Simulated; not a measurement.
## The vacancy V_O (site 2) in B2O3 (Cmc2_1) at charge +1

One charge state (+1) of a vacancy in B2O3 (Cmc2_1), run in a cell of 80 host atoms with 1 O taken out.

Program: an electronic-structure code. Level of theory: plane-wave PAW DFT, PBEsol and LDA; relaxation and single points of a defect supercell at fixed charge in a uniform background. Results are calculated unless marked as measured.

**1. Set-up**

The cell holds 79 atoms: 32 B and 47 O. Its edges and angles: a = 9.090 Å, b = 9.090 Å, c = 8.269 Å, α = 90.0°, β = 90.0°, γ = 61.2°. It derives from B2O3 (space group Cmc2_1). Nearest the centre at fractional (0.540, 0.670, 0.459): B61 at 1.50 Å, B72 at 1.51 Å, B32 at 1.51 Å, O75 at 2.37 Å, O69 at 2.39 Å, O79 at 2.39 Å, O49 at 2.40 Å, O29 at 2.40 Å. The cell carries charge +1.

Coordinates:

```xyz
79
Lattice="7.8261 -4.6243 0.0000 7.8261 4.6243 0.0000 0.0000 0.0000 8.2688" Properties=species:S:1:pos:R:3 pbc="T T T"
B     1.2924    0.7344    2.3471
B     6.5338   -0.7344    0.2799
B     1.2924   -0.7344    0.2799
B     6.5338    0.7344    2.3471
O     3.9131   -1.1800    2.0672
O     3.9131    1.1800    0.0000
O     6.1873   -0.6025    1.7307
O     1.6388    0.6025    3.7979
O     6.1873    0.6025    3.7979
O     1.6388   -0.6025    1.7307
B     1.2924    0.7344    6.4815
B     6.5338   -0.7344    4.4143
B     1.2924   -0.7344    4.4143
B     6.5338    0.7344    6.4815
O     3.9131   -1.1800    6.2017
O     3.9131    1.1800    4.1345
O     6.1873   -0.6025    5.8651
O     1.6388    0.6025    7.9323
O     6.1873    0.6025    7.9323
O     1.6388   -0.6025    5.8651
B     5.2055    3.0465    2.3471
B    10.4468    1.5777    0.2799
B     5.2055    1.5777    0.2799
B    10.4468    3.0465    2.3471
O     7.8261    1.1321    2.0672
O     7.8261    3.4922    0.0000
O    10.1004    1.7096    1.7307
O     5.5519    2.9146    3.7979
O    10.1004    2.9146    3.7979
O     5.5519    1.7096    1.7307
B     5.2055    3.0465    6.4815
B    10.4468    1.5777    4.4143
B     5.2055    1.5777    4.4143
B    10.4468    3.0465    6.4815
O     7.8261    1.1321    6.2017
O     7.8261    3.4922    4.1345
O    10.1004    1.7096    5.8651
O     5.5519    2.9146    7.9323
O    10.1004    2.9146    7.9323
O     5.5519    1.7096    5.8651
B     5.2055   -1.5777    2.3471
B    10.4468   -3.0465    0.2799
B     5.2055   -3.0465    0.2799
B    10.4468   -1.5777    2.3471
O     7.8261   -3.4922    2.0672
O     7.8261   -1.1321    0.0000
O    10.1004   -2.9146    1.7307
O     5.5519   -1.7096    3.7979
O    10.1004   -1.7096    3.7979
O     5.5519   -2.9146    1.7307
B     5.2055   -1.5777    6.4815
B    10.4468   -3.0465    4.4143
B     5.2055   -3.0465    4.4143
B    10.4468   -1.5777    6.4815
O     7.8261   -3.4922    6.2017
O     7.8261   -1.1321    4.1345
O    10.1004   -2.9146    5.8651
O     5.5519   -1.7096    7.9323
O    10.1004   -1.7096    7.9323
O     5.5519   -2.9146    5.8651
B     9.1185    0.7344    2.3471
B    14.3599   -0.7344    0.2799
B     9.1185   -0.7344    0.2799
B    14.3599    0.7344    2.3471
O    11.7392   -1.1800    2.0672
O    11.7392    1.1800    0.0000
O    14.0134   -0.6025    1.7307
O    14.0134    0.6025    3.7979
O     9.4650   -0.6025    1.7307
B     9.1185    0.7344    6.4815
B    14.3599   -0.7344    4.4143
B     9.1185   -0.7344    4.4143
B    14.3599    0.7344    6.4815
O    11.7392   -1.1800    6.2017
O    11.7392    1.1800    4.1345
O    14.0134   -0.6025    5.8651
O     9.4650    0.6025    7.9323
O    14.0134    0.6025    7.9323
O     9.4650   -0.6025    5.8651
```

The host's dielectric constants go in as inputs: (3.12, 2.97, 3.02) for the electrons alone, (6.32, 6.24, 6.26) with the ions, computed on the host (DFPT, PBEsol).

The cell's shortest repeat is 8.3 Å.

Spin is on, and the cell's moment is fixed at 1 μB.

**2. Geometry, PBEsol**

Each atom starts 0.05 Å or so off its site in a random direction. Forces are taken at one point at (¼, ¼, ¼). The cell holds 1 electron fewer than the neutral one, with a uniform background that keeps it neutral on the whole. The electron count is odd, so at least one spin is unpaired; this run locks the moment at 1 μB.

qp1_M1.relax/input.yaml

```yaml
crystal:
  lattice:
    - [3.91306826, -2.31212515, 0.0]
    - [3.91306826, 2.31212515, 0.0]
    - [0.0, 0.0, 4.13440522]
  atoms:
    - { symbol: B, position: [0.0063255, 0.32394845, 0.567691] }
    - { symbol: B, position: [0.9936745, 0.67605155, 0.067691] }
    - { symbol: B, position: [0.32394845, 0.0063255, 0.067691] }
    - { symbol: B, position: [0.67605155, 0.9936745, 0.567691] }
    - { symbol: O, position: [0.75518604, 0.24481396, 0.50001086] }
    - { symbol: O, position: [0.24481396, 0.75518604, 1.086e-05] }
    - { symbol: O, position: [0.92088681, 0.66030242, 0.41860456] }
    - { symbol: O, position: [0.07911319, 0.33969758, 0.91860456] }
    - { symbol: O, position: [0.66030242, 0.92088681, 0.91860456] }
    - { symbol: O, position: [0.33969758, 0.07911319, 0.41860456] }
  supercell: [2, 2, 2]
  defects: [{ vacancy: 67 }]
total_charge: 1
basis:
  ecutwfc: 420
  xc_grid: 2
hamiltonian:
  xc: pbesol
kpoints:
  mp_grid: { grid: [1, 1, 1], shift: [0.25, 0.25, 0.25] }
magnetization:
  spin_polarized: true
  initial_magnetization: 1
  spin_locking: { lock_magnetization: hard }
scf:
  occupations: { method: fixed }
  max_iter: 80
output:
  forces: true
  charged_corrections: { epsilon: [3.12, 2.97, 3.02], static_epsilon: [6.32, 6.24, 6.26] }
relax:
  f_tol: 0.01
  max_steps: 80
  random_displacement: { amplitude: 0.05, seed: 7655 }
checkpoint:
  write: "../qp1_M1.relax.run"
  compress: false
  write_wavefunctions: true
  write_every: 100000
```

The run is started by

```sh
> dft run input.yaml --threads 2 --pin off --max-ram 3768MiB --backend cpu --events-out ev --progress --plain --runs-dir out
```

Numbers of over 12 decimals in the logs are rounded to 6 here.

What it wrote:

```text
[... repeated set-up lines and file paths are left out, and long positions are rounded to six places ...]
Engine: dft, aarch64-unknown-linux-gnu
Pseudopotentials: kind: paw
Pseudopotential: B, paw, valence charge 3, recommended cutoff 420 eV (normal), B.paw
Pseudopotential: O, paw, valence charge 6, recommended cutoff 420 eV (normal), O.paw
Functional definition: PBEsol
  exchange = pbesol_x
  correlation = pbesol_c
Crystal: 79 atoms, lattice volume = 598.497 Å³
Basis set: ecut = 420 eV, 11727 PW (Γ), exchange–correlation on 128×128×120 points (8 copies of the dense FFT grid, shifted against one another)
Bands: 268, of which v1, the nominal top of the filled ones, is band 189 counted from 1 (188 counted from 0)
Symmetry: 1 space group operations
k-points: 1
Non-local potential: B, projectors of the file, l = 0: 2, l = 1: 2, l = 2: 1
Non-local potential: O, projectors of the file, l = 0: 2, l = 1: 2, l = 2: 1
PAW form: soft (Blöchl's): semilocal exchange-correlation on the pseudo side does not see the compensation charge
PAW frozen core: B, regenerated for the run's functional, and the local potential with it (the file was generated under x = pbe(κ = 0.804, μ = 0.219515), c = pbe(β = 0.066725))
PAW frozen core: O, regenerated for the run's functional, and the local potential with it (the file was generated under x = pbe(κ = 0.804, μ = 0.219515), c = pbe(β = 0.066725))
PAW one-centre angular grid: B, 110 points (default); XC on 64 Gauss nodes
PAW one-centre angular grid: O, 110 points (default); XC on 64 Gauss nodes
Initial density: superposition of atomic densities (chi_scale 0.1, normalization cell, long waves kept (reshape's long-wave potential 0.19 eV rms))
Starting moments: Σ|m| = 1 μB on 79 of 79 sites
Initial wavefunctions: pseudopotential atomic-orbital guess
Functional: x = pbesol(κ = 0.804, μ = 0.123457), c = pbesol(β = 0.046)
SCF iter   1: F=—  HF=-31342.103234 eV  |F-HF|=—  |Δ(HF+E_count)|=         —  Δρ=6.64e-2 (↑6.53e-2 ↓6.64e-2)  dr2=8.02e1  dr2_m=1.17e-1  M=1.000 μB ∫|m|=1.014 μB  β_m=0.30  ethr=3.10e-3  ⟨swp⟩=5.0  Hψ=1742  notcnv=0  defer=154
preconditioner: auto → Resta (q_TF=auto, 2.526 Å⁻¹)  ε∞=3.2  [insulator: Δε(μ)=2.153 eV  Ē_g=19.821 eV  n_scr=162 (ndim 8)  ℏωp=29.5 eV  f_vac=0.007  ε∞_Penn≈3.2]
spin=Collinear: Resta preconditioning applied to the charge; magnetization (m = ρ↑ − ρ↓) channel mixes plain (no charge-response kernel on spin).
SCF iter   2: F=—  HF=-31323.787660 eV  |F-HF|=—  |Δ(HF+E_count)|=    1.83e1  Δρ=3.60e-2 (↑3.54e-2 ↓3.60e-2)  dr2=2.23e1  dr2_m=5.38e-2  M=1.000 μB ∫|m|=1.010 μB  β_m=0.45  ethr=3.10e-3  ⟨swp⟩=2.0  Hψ=902  notcnv=0  defer=154
SCF iter   3: F=—  HF=-31318.087838 eV  |F-HF|=—  |Δ(HF+E_count)|=    5.70e0  Δρ=1.35e-2 (↑1.33e-2 ↓1.35e-2)  dr2=2.18e0  dr2_m=6.55e-3  M=1.000 μB ∫|m|=1.039 μB  β_m=0.67  ethr=3.10e-3  ⟨swp⟩=2.0  Hψ=811  notcnv=0  defer=154
SCF iter   4: F=—  HF=-31317.800061 eV  |F-HF|=—  |Δ(HF+E_count)|=   2.88e-1  Δρ=1.92e-3 (↑1.85e-3 ↓1.92e-3)  dr2=6.43e-2  dr2_m=2.15e-4  M=1.000 μB ∫|m|=1.039 μB  β_m=0.66  ethr=5.79e-4  ⟨swp⟩=3.0  Hψ=931  notcnv=0  defer=155
SCF iter   5: F=—  HF=-31317.811468 eV  |F-HF|=—  |Δ(HF+E_count)|=   1.14e-2  Δρ=8.32e-4 (↑8.15e-4 ↓8.32e-4)  dr2=1.08e-2  dr2_m=4.77e-5  M=1.000 μB ∫|m|=1.038 μB  β_m=0.75  ethr=1.71e-5  ⟨swp⟩=3.0  Hψ=740  notcnv=0  defer=155
SCF iter   6: F=—  HF=-31317.820107 eV  |F-HF|=—  |Δ(HF+E_count)|=   8.64e-3  Δρ=2.82e-4 (↑2.55e-4 ↓2.82e-4)  dr2=1.47e-3  dr2_m=9.44e-6  M=1.000 μB ∫|m|=1.037 μB  β_m=0.74  ethr=2.87e-6  ⟨swp⟩=2.0  Hψ=735  notcnv=0  defer=155
SCF iter   7: F=—  HF=-31317.821452 eV  |F-HF|=—  |Δ(HF+E_count)|=   1.35e-3  Δρ=8.57e-5 (↑8.02e-5 ↓8.57e-5)  dr2=1.41e-4  dr2_m=5.88e-7  M=1.000 μB ∫|m|=1.037 μB  β_m=0.79  ethr=3.89e-7  ⟨swp⟩=2.0  Hψ=814  notcnv=0  defer=155
SCF iter   8: F=—  HF=-31317.821570 eV  |F-HF|=—  |Δ(HF+E_count)|=   1.18e-4  Δρ=4.95e-5 (↑4.48e-5 ↓4.95e-5)  dr2=4.51e-5  dr2_m=1.50e-7  M=1.000 μB ∫|m|=1.036 μB  β_m=0.74  ethr=3.75e-8  ⟨swp⟩=2.0  Hψ=765  notcnv=0  defer=155
SCF iter   9: F=—  HF=-31317.821576 eV  |F-HF|=—  |Δ(HF+E_count)|=   5.84e-6  Δρ=1.27e-5 (↑1.17e-5 ↓1.27e-5)  dr2=3.65e-6  dr2_m=1.38e-8  M=1.000 μB ∫|m|=1.036 μB  β_m=0.81  ethr=1.20e-8  ⟨swp⟩=2.0  Hψ=711  notcnv=0  defer=155
SCF iter  10: F=-31317.821578 eV  HF=-31317.821579 eV  |F-HF|=3.90e-7  |Δ(HF+E_count)|=   2.65e-6  Δρ=7.33e-6 (↑6.40e-6 ↓7.33e-6)  dr2=8.54e-7  dr2_m=4.63e-9  M=1.000 μB ∫|m|=1.036 μB  ethr=6.63e-10  ⟨swp⟩=4.0  Hψ=1318  notcnv=0
SCF 1 converged in 10 iterations: F = -31317.821578 eV  dr2 = 8.54e-7
  greatest PAW one-centre occupation: 0.866 electrons in one spin orbital (limit 2), on the O atom at site 5 (counted from 0), in its partial waves of l = 0
relax step   1: F+E_penalty+E_count = -31317.82157815 eV  Δ(F+E_penalty+E_count) = +0.000e0 eV  max|allowed force component| = 4.353e0 eV/Å  Δτ_max = 0.0000 Å  (10 SCF iters, dr2 threshold 2.50e-6 eV, accepted)
[... the SCF cycles and remarks between the steps are left out from here to the last step ...]
relax step   2: F+E_penalty+E_count = -31320.91417349 eV  Δ(F+E_penalty+E_count) = -3.093e0 eV  max|allowed force component| = 2.423e0 eV/Å  Δτ_max = 0.1214 Å  (6 SCF iters, dr2 threshold 1.00e-4 eV, accepted)
relax step   3: F+E_penalty+E_count = -31322.23512324 eV  Δ(F+E_penalty+E_count) = -1.321e0 eV  max|allowed force component| = 7.975e-1 eV/Å  Δτ_max = 0.1525 Å  (6 SCF iters, dr2 threshold 1.00e-4 eV, accepted)
relax step   4: F+E_penalty+E_count = -31322.29423433 eV  Δ(F+E_penalty+E_count) = -5.911e-2 eV  max|allowed force component| = 2.188e-1 eV/Å  Δτ_max = 0.0983 Å  (5 SCF iters, dr2 threshold 6.89e-5 eV, accepted)
relax step   5: F+E_penalty+E_count = -31322.30388995 eV  Δ(F+E_penalty+E_count) = -9.656e-3 eV  max|allowed force component| = 6.973e-2 eV/Å  Δτ_max = 0.0439 Å  (6 SCF iters, dr2 threshold 3.61e-6 eV, accepted)
relax step   6: F+E_penalty+E_count = -31322.30466568 eV  Δ(F+E_penalty+E_count) = -7.757e-4 eV  max|allowed force component| = 2.244e-2 eV/Å  Δτ_max = 0.0052 Å  (6 SCF iters, dr2 threshold 3.66e-7 eV, accepted)
relax step   7: F+E_penalty+E_count = -31322.30483288 eV  Δ(F+E_penalty+E_count) = -1.672e-4 eV  max|allowed force component| = 1.169e-2 eV/Å  Δτ_max = 0.0048 Å  (6 SCF iters, accepted)
SCF iter   1: F=—  HF=-31322.304368 eV  |F-HF|=—  |Δ(HF+E_count)|=         —  Δρ=1.47e-4 (↑1.47e-4 ↓1.20e-4)  dr2=1.79e-4  dr2_m=1.94e-5  M=1.000 μB ∫|m|=1.027 μB  β_m=0.30  ethr=4.75e-7  ⟨swp⟩=5.0  Hψ=1054  notcnv=0  defer=155
SCF iter   2: F=—  HF=-31322.304352 eV  |F-HF|=—  |Δ(HF+E_count)|=   1.58e-5  Δρ=1.05e-4 (↑1.05e-4 ↓8.56e-5)  dr2=8.95e-5  dr2_m=1.01e-5  M=1.000 μB ∫|m|=1.027 μB  β_m=0.65  ethr=4.74e-8  ⟨swp⟩=2.0  Hψ=556  notcnv=0  defer=152
SCF iter   3: F=—  HF=-31322.304907 eV  |F-HF|=—  |Δ(HF+E_count)|=   5.55e-4  Δρ=1.48e-5 (↑1.43e-5 ↓1.48e-5)  dr2=3.22e-6  dr2_m=1.02e-7  M=1.000 μB ∫|m|=1.027 μB  β_m=0.60  ethr=2.37e-8  ⟨swp⟩=2.0  Hψ=720  notcnv=0  defer=151
SCF iter   4: F=—  HF=-31322.304906 eV  |F-HF|=—  |Δ(HF+E_count)|=   5.64e-7  Δρ=5.99e-6 (↑5.39e-6 ↓5.99e-6)  dr2=4.04e-7  dr2_m=2.76e-8  M=1.000 μB ∫|m|=1.027 μB  β_m=0.80  ethr=8.54e-10  ⟨swp⟩=2.0  Hψ=718  notcnv=0  defer=151
iter 5 did not close the SCF: its close was put off for a magnetic moment that had not settled (scf_convergence_deferred on its scf_iter line)
SCF iter   5: F=-31322.304906 eV  HF=-31322.304906 eV  |F-HF|=1.06e-8  |Δ(HF+E_count)|=   3.16e-8  Δρ=1.67e-6 (↑1.67e-6 ↓1.61e-6)  dr2=3.56e-8  dr2_m=1.02e-9  M=1.000 μB ∫|m|=1.027 μB  β_m=0.76  ethr=2.65e-11  ⟨swp⟩=4.0  Hψ=1349  notcnv=0
SCF iter   6: F=-31322.304906 eV  HF=-31322.304906 eV  |F-HF|=6.40e-10  |Δ(HF+E_count)|=  2.40e-10  Δρ=7.57e-7 (↑7.57e-7 ↓6.58e-7)  dr2=6.32e-9  dr2_m=1.57e-10  M=1.000 μB ∫|m|=1.027 μB  ethr=9.43e-12  ⟨swp⟩=1.0  Hψ=1247  notcnv=0
SCF 8 converged in 6 iterations: F = -31322.304906 eV  dr2 = 6.32e-9
relax step   8: F+E_penalty+E_count = -31322.30490616 eV  Δ(F+E_penalty+E_count) = -7.328e-5 eV  max|allowed force component| = 7.317e-3 eV/Å  Δτ_max = 0.0050 Å  (6 SCF iters, accepted)
NSCF: frozen V_eff on 1 k-points
the band table was solved once a step of the walk had ended and its energy, with any forces and stress, was formed, with the checks that follow a solve (2772 applications of the Hamiltonian). They found nothing against the state; [...]
SCF converged after 6 iterations
Stability checked in part: among states of this total moment the steps that led to this state did not find it unstable. No probe was made; neither looks for a lower state of another moment (fixed_total_moment; see scf.lower_state_search)
Magnetization: 1.0000 μB (189.0000 up, 188.0000 down)
Absolute magnetization: 1.0288 μB (∫|ρ↑−ρ↓|, with the PAW one-centre terms)
Spin contamination: 0.0024 ħ² per cell (⟨S²⟩ above its minimum at these occupations)
Per-site moments (μB) at R_I (Å): [(-1.2651952651296398e-5, 0.568352), (2.359834329970451e-5, 0.570371), (4.916001813353228e-5, 0.568247), [... 76 left out ...]
Free energy (F): -31322.304906 eV
Harris-Foulkes:  -31322.304906 eV  (|F-HF|=6.40e-10)
Internal energy: -31322.304906 eV  (E = F + TS)
E sigma→0 (E₀):  -31322.304906 eV
Fermi energy:    8.163647 (↑ 8.163647, ↓ 5.579739) eV
--- Per-component energies (eV) ---
  E_band       = -946.381710
  E_kinetic    = 9890.825042
  E_local      = -19455.081799  (includes V_loc(G=0)·N_el)
  E_nonlocal   = 2638.905093
  E_hartree    = 6693.649141
  E_xc         = -4425.235610
  E_vxc        = -5586.318985  (∫ρ·V_xc dr)
  E_paw        = -9624.128117  (= ΣΔE_a)
  E_vpaw       = -1822.129136  (= ΣTr[D̂ρ^β])
  E_aug_tail   = 0.120899  (compensation charges beyond the density's cutoff)
  E_ewald      = -17043.488836
  E_core_change = 2.129282  (= ΣΔE_core)
  E_smearing   = -0.000000  (= −TS)
  E_closure    = -0.000000  (closes the sum)
  E_deformation_potential = 15.042038  (in the stress; not in F)
  Σ components = -31322.304906   (vs F -31322.304906, Δ=0.00e0)
--- Forces (eV/Å), atoms counted from 1 ---
  atom   1  B     -0.00095373     0.00036389     0.00000704
  atom   2  B     -0.00051210     0.00027719    -0.00075903
  [... 24 atoms left out ...]
  atom  27  O     -0.00091519    -0.00244348     0.00474811
  [... 1 atom left out ...]
  atom  29  O      0.00030443     0.00231408    -0.00313588
  [... 2 atoms left out ...]
  atom  32  B     -0.00691506    -0.00395056    -0.00232282
  [... 16 atoms left out ...]
  atom  49  O      0.00059422     0.00142908    -0.00186072
  [... 6 atoms left out ...]
  atom  56  O      0.00135983    -0.00199846    -0.00138417
  [... 4 atoms left out ...]
  atom  61  B     -0.00067159    -0.00043590    -0.00353981
  [... 7 atoms left out ...]
  atom  69  O      0.00063819    -0.00018637     0.00320997
  [... 2 atoms left out ...]
  atom  72  B     -0.00382776     0.00307480     0.00153678
  [... 2 atoms left out ...]
  atom  75  O      0.00731733     0.00142653     0.00190368
  [... 3 atoms left out ...]
  atom  79  O     -0.00137422    -0.00061407    -0.00003639
  max |Σ_I F_I| component: 9.83e-5 eV/Å
--- Charged-cell corrections in eV (Makov–Payne, q = +1.000 e, ε = [6.320, 6.240, 6.260]) ---
  F (periodic)     = -31322.304906  (uncorrected; the corrections below are reported, never added to it)
  E_corr1          = +0.389489  (monopole, q²α_M/2ε̄L, of the cell on which ε is isotropic)
  F Makov-Payne    = -31321.915417  (F + E_corr1; no measured alignment; for a localised charge, not one spread in a band: unchecked)
  no potential alignment in this run, which stands beside a crystal: run the host's input off dft write-host-input, and read the two finished runs by dft place-levels (neither reads a slab, a wire or a sheet, whose cell leaves a vacuum)
--- Band table (eV) ---
  k-point 0 ↑: bands = ["-16.2293", "-15.9485", "-15.6420", "-15.4703", [... 260 left out ...] "19.0837", "19.1469", "19.2006", "19.3110"]
  k-point 0 ↓: bands = ["-16.2205", "-15.9410", "-15.6318", "-15.4548", [... 260 left out ...] "19.1049", "19.1767", "19.2303", "19.3384"]
--- Relaxed structure (8 steps of the walk, 8 accepted, 0 SCFs on fresh bases) ---
  F+E_penalty+E_count = -31322.30490616 eV   max|allowed force component| = 7.317e-3 eV/Å
  atoms:
    - { symbol: B, position: [0.003374, 0.161566, 0.283561] }
    - { symbol: B, position: [0.496741, 0.338366, 0.032329] }
    [... 24 atoms left out ...]
    - { symbol: O, position: [0.462103, 0.829431, 0.207054] }
    [... 1 atom left out ...]
    - { symbol: O, position: [0.331034, 0.955919, 0.458339] }
    [... 2 atoms left out ...]
    - { symbol: B, position: [0.487508, 0.861674, 0.542006] }
    [... 16 atoms left out ...]
    - { symbol: O, position: [0.828512, 0.459100, 0.459496] }
    [... 6 atoms left out ...]
    - { symbol: O, position: [0.613829, 0.384304, 0.494328] }
    [... 4 atoms left out ...]
    - { symbol: B, position: [0.503680, 0.662290, 0.271166] }
    [... 7 atoms left out ...]
    - { symbol: O, position: [0.668786, 0.539902, 0.208097] }
    [... 2 atoms left out ...]
    - { symbol: B, position: [0.680579, 0.478453, 0.542597] }
    [... 2 atoms left out ...]
    - { symbol: O, position: [0.620990, 0.877689, 0.498654] }
    [... 3 atoms left out ...]
    - { symbol: O, position: [0.670897, 0.538065, 0.705352] }
```

Elapsed: 2.8 min, on 2 threads of Arm Neoverse V2, shared host; peak memory 1.9 GiB; 5.6 min of CPU time.

The steps of the relaxation:

| step | energy less that of the first step (eV) | largest force component (eV/Å) |
| --- | --- | --- |
| 1 | 0.0000 | 4.3533 |
| 2 | -3.0926 | 2.4231 |
| 3 | -4.4135 | 0.7975 |
| 4 | -4.4727 | 0.2188 |
| 5 | -4.4823 | 0.0697 |
| 6 | -4.4831 | 0.0224 |
| 7 | -4.4833 | 0.0117 |
| 8 | -4.4833 | 0.0073 |

The atoms that moved most (Å, from the sites as typed, ahead of the random displacement, the mean shift of all atoms taken out):

| atom | dx | dy | dz | length |
| --- | --- | --- | --- | --- |
| B72 | -0.047 | -0.199 | 0.076 | 0.218 |
| B32 | 0.113 | 0.154 | 0.071 | 0.203 |
| O25 | 0.020 | 0.019 | 0.120 | 0.124 |
| B61 | 0.007 | 0.000 | -0.101 | 0.101 |
| O56 | -0.014 | 0.072 | -0.043 | 0.085 |
| B12 | -0.045 | 0.022 | 0.005 | 0.050 |
| O29 | -0.028 | -0.024 | -0.004 | 0.037 |
| B54 | 0.031 | -0.016 | 0.006 | 0.035 |

The largest force component ends at 0.0073 eV/Å, within the tolerance of 0.01 eV/Å. The energy fell by 4.48 eV, counted from the randomly displaced start.

The atoms nearest to the centre after the run:

| atom | distance (Å) |
| --- | --- |
| B61 | 1.598 |
| B32 | 1.713 |
| B72 | 1.730 |
| O25 | 2.351 |
| O75 | 2.361 |
| O56 | 2.364 |
| O29 | 2.366 |
| O79 | 2.371 |
| O49 | 2.390 |
| O69 | 2.398 |
| O37 | 2.416 |

[end of part 1 of 2]

[Logs are printed without paths, hosts, clocks, repeated set-up lines and the standing remarks that a program may print on its own settings, such as how far it seeks lower states.]

[Hosts, paths, dates, database ids (printed as entryN), source tags and the programs' standing remarks are cut or masked in the printed files.]

[A defect's name tells the site on which it was built; relaxed atoms can leave that site.]

[For some hosts the program warned that the k-mesh of the response run may be too coarse for force constants and the static dielectric constant; such warnings are not shown here.]
